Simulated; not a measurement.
Consider GdN, space group Fm-3m.

The structure is cubic, space group Fm-3m (No. 225). The conventional cell has a = 4.977 Å, b = 4.977 Å, c = 4.977 Å, α = 90.00°, β = 90.00°, γ = 90.00°. Nearest to Gd lie 6 N at 2.49 Å. N has 6 Gd at 2.49 Å nearest. Farther neighbours and most contacts between anions are not listed.

```
Gd N
1.0
     0.00000    2.48845    2.48845
     4.97691    0.00000    4.97691
     4.97691    2.48845    2.48845
Gd N
2 2
Cartesian
  0.0000 0.0000 0.0000
  2.4885 0.0000 2.4885
  2.4885 2.4885 2.4885
  4.9769 2.4885 4.9769
```

Computed with an electronic-structure code: PBEsol with U = 6 eV on Gd f; plane-wave spin-polarised DFT, collinear, default PAW files, self-consistent single point. Settings: cutoff 420 eV, 10×5×10 k-mesh, Fermi-Dirac occupations, smearing width 0.1 eV, initial order antiferro q=(0,1/2,1/2) +-, supercell matrix ([1, 0, 0], [0, 2, 0], [0, 1, 1]), start orbitals atoms, PAW set soft 2, starting moments 7 -7 0 0 μB. Functional: PBEsol with U = 6 eV on Gd f. The cell is a computed entry of a database, at its computed volume; whether it is the phase that this substance takes at low temperature was not checked, so the results belong to this structure alone. The 4f shell is half filled, so it carries no orbital moment to first order.

In doubt: warnings of the run leave room for a lower electronic state, so energies may not be the lowest and differences between runs may mislead.

**Question.** What does the calculation give for the site moment?

By Hund's rule a half-filled 4f shell holds seven parallel spins, so Gd carries about 7 μB. Opposed moments of equal size cancel, so the cell has no net moment. Symmetry leaves 2 kinds of site among the 4 atoms, and equivalent atoms carry values of equal size. Of the site moment by atom, the largest in size is 6.91 μB, on Gd1.

Site moment by atom:

| atom | site moment (μB) |
| --- | --- |
| Gd1 | 6.91 |
| Gd2 | -6.91 |
| N3 | 0.05 |
| N4 | -0.05 |

Run time: 4.4 s on 4 threads of Arm Neoverse V1, shared host (SCF, PBEsol+U, spin-polarised, GdN, 4 atoms, k-mesh 10×5×10, cutoff 420 eV).

[Logs and program files are shortened in this print: banners, set-up blocks, solver, clock and traceback lines can be left out without a mark of their own.]

[Logs are printed without paths, hosts, clocks, repeated set-up lines and the standing remarks that a program may print on its own settings, such as how far it seeks lower states.]

[Hosts, paths, dates, database ids (printed as entryN), source tags and the programs' standing remarks are cut or masked in the printed files.]

[Where a cell is said to come from a database of computed structures, the database is the Materials Project.]
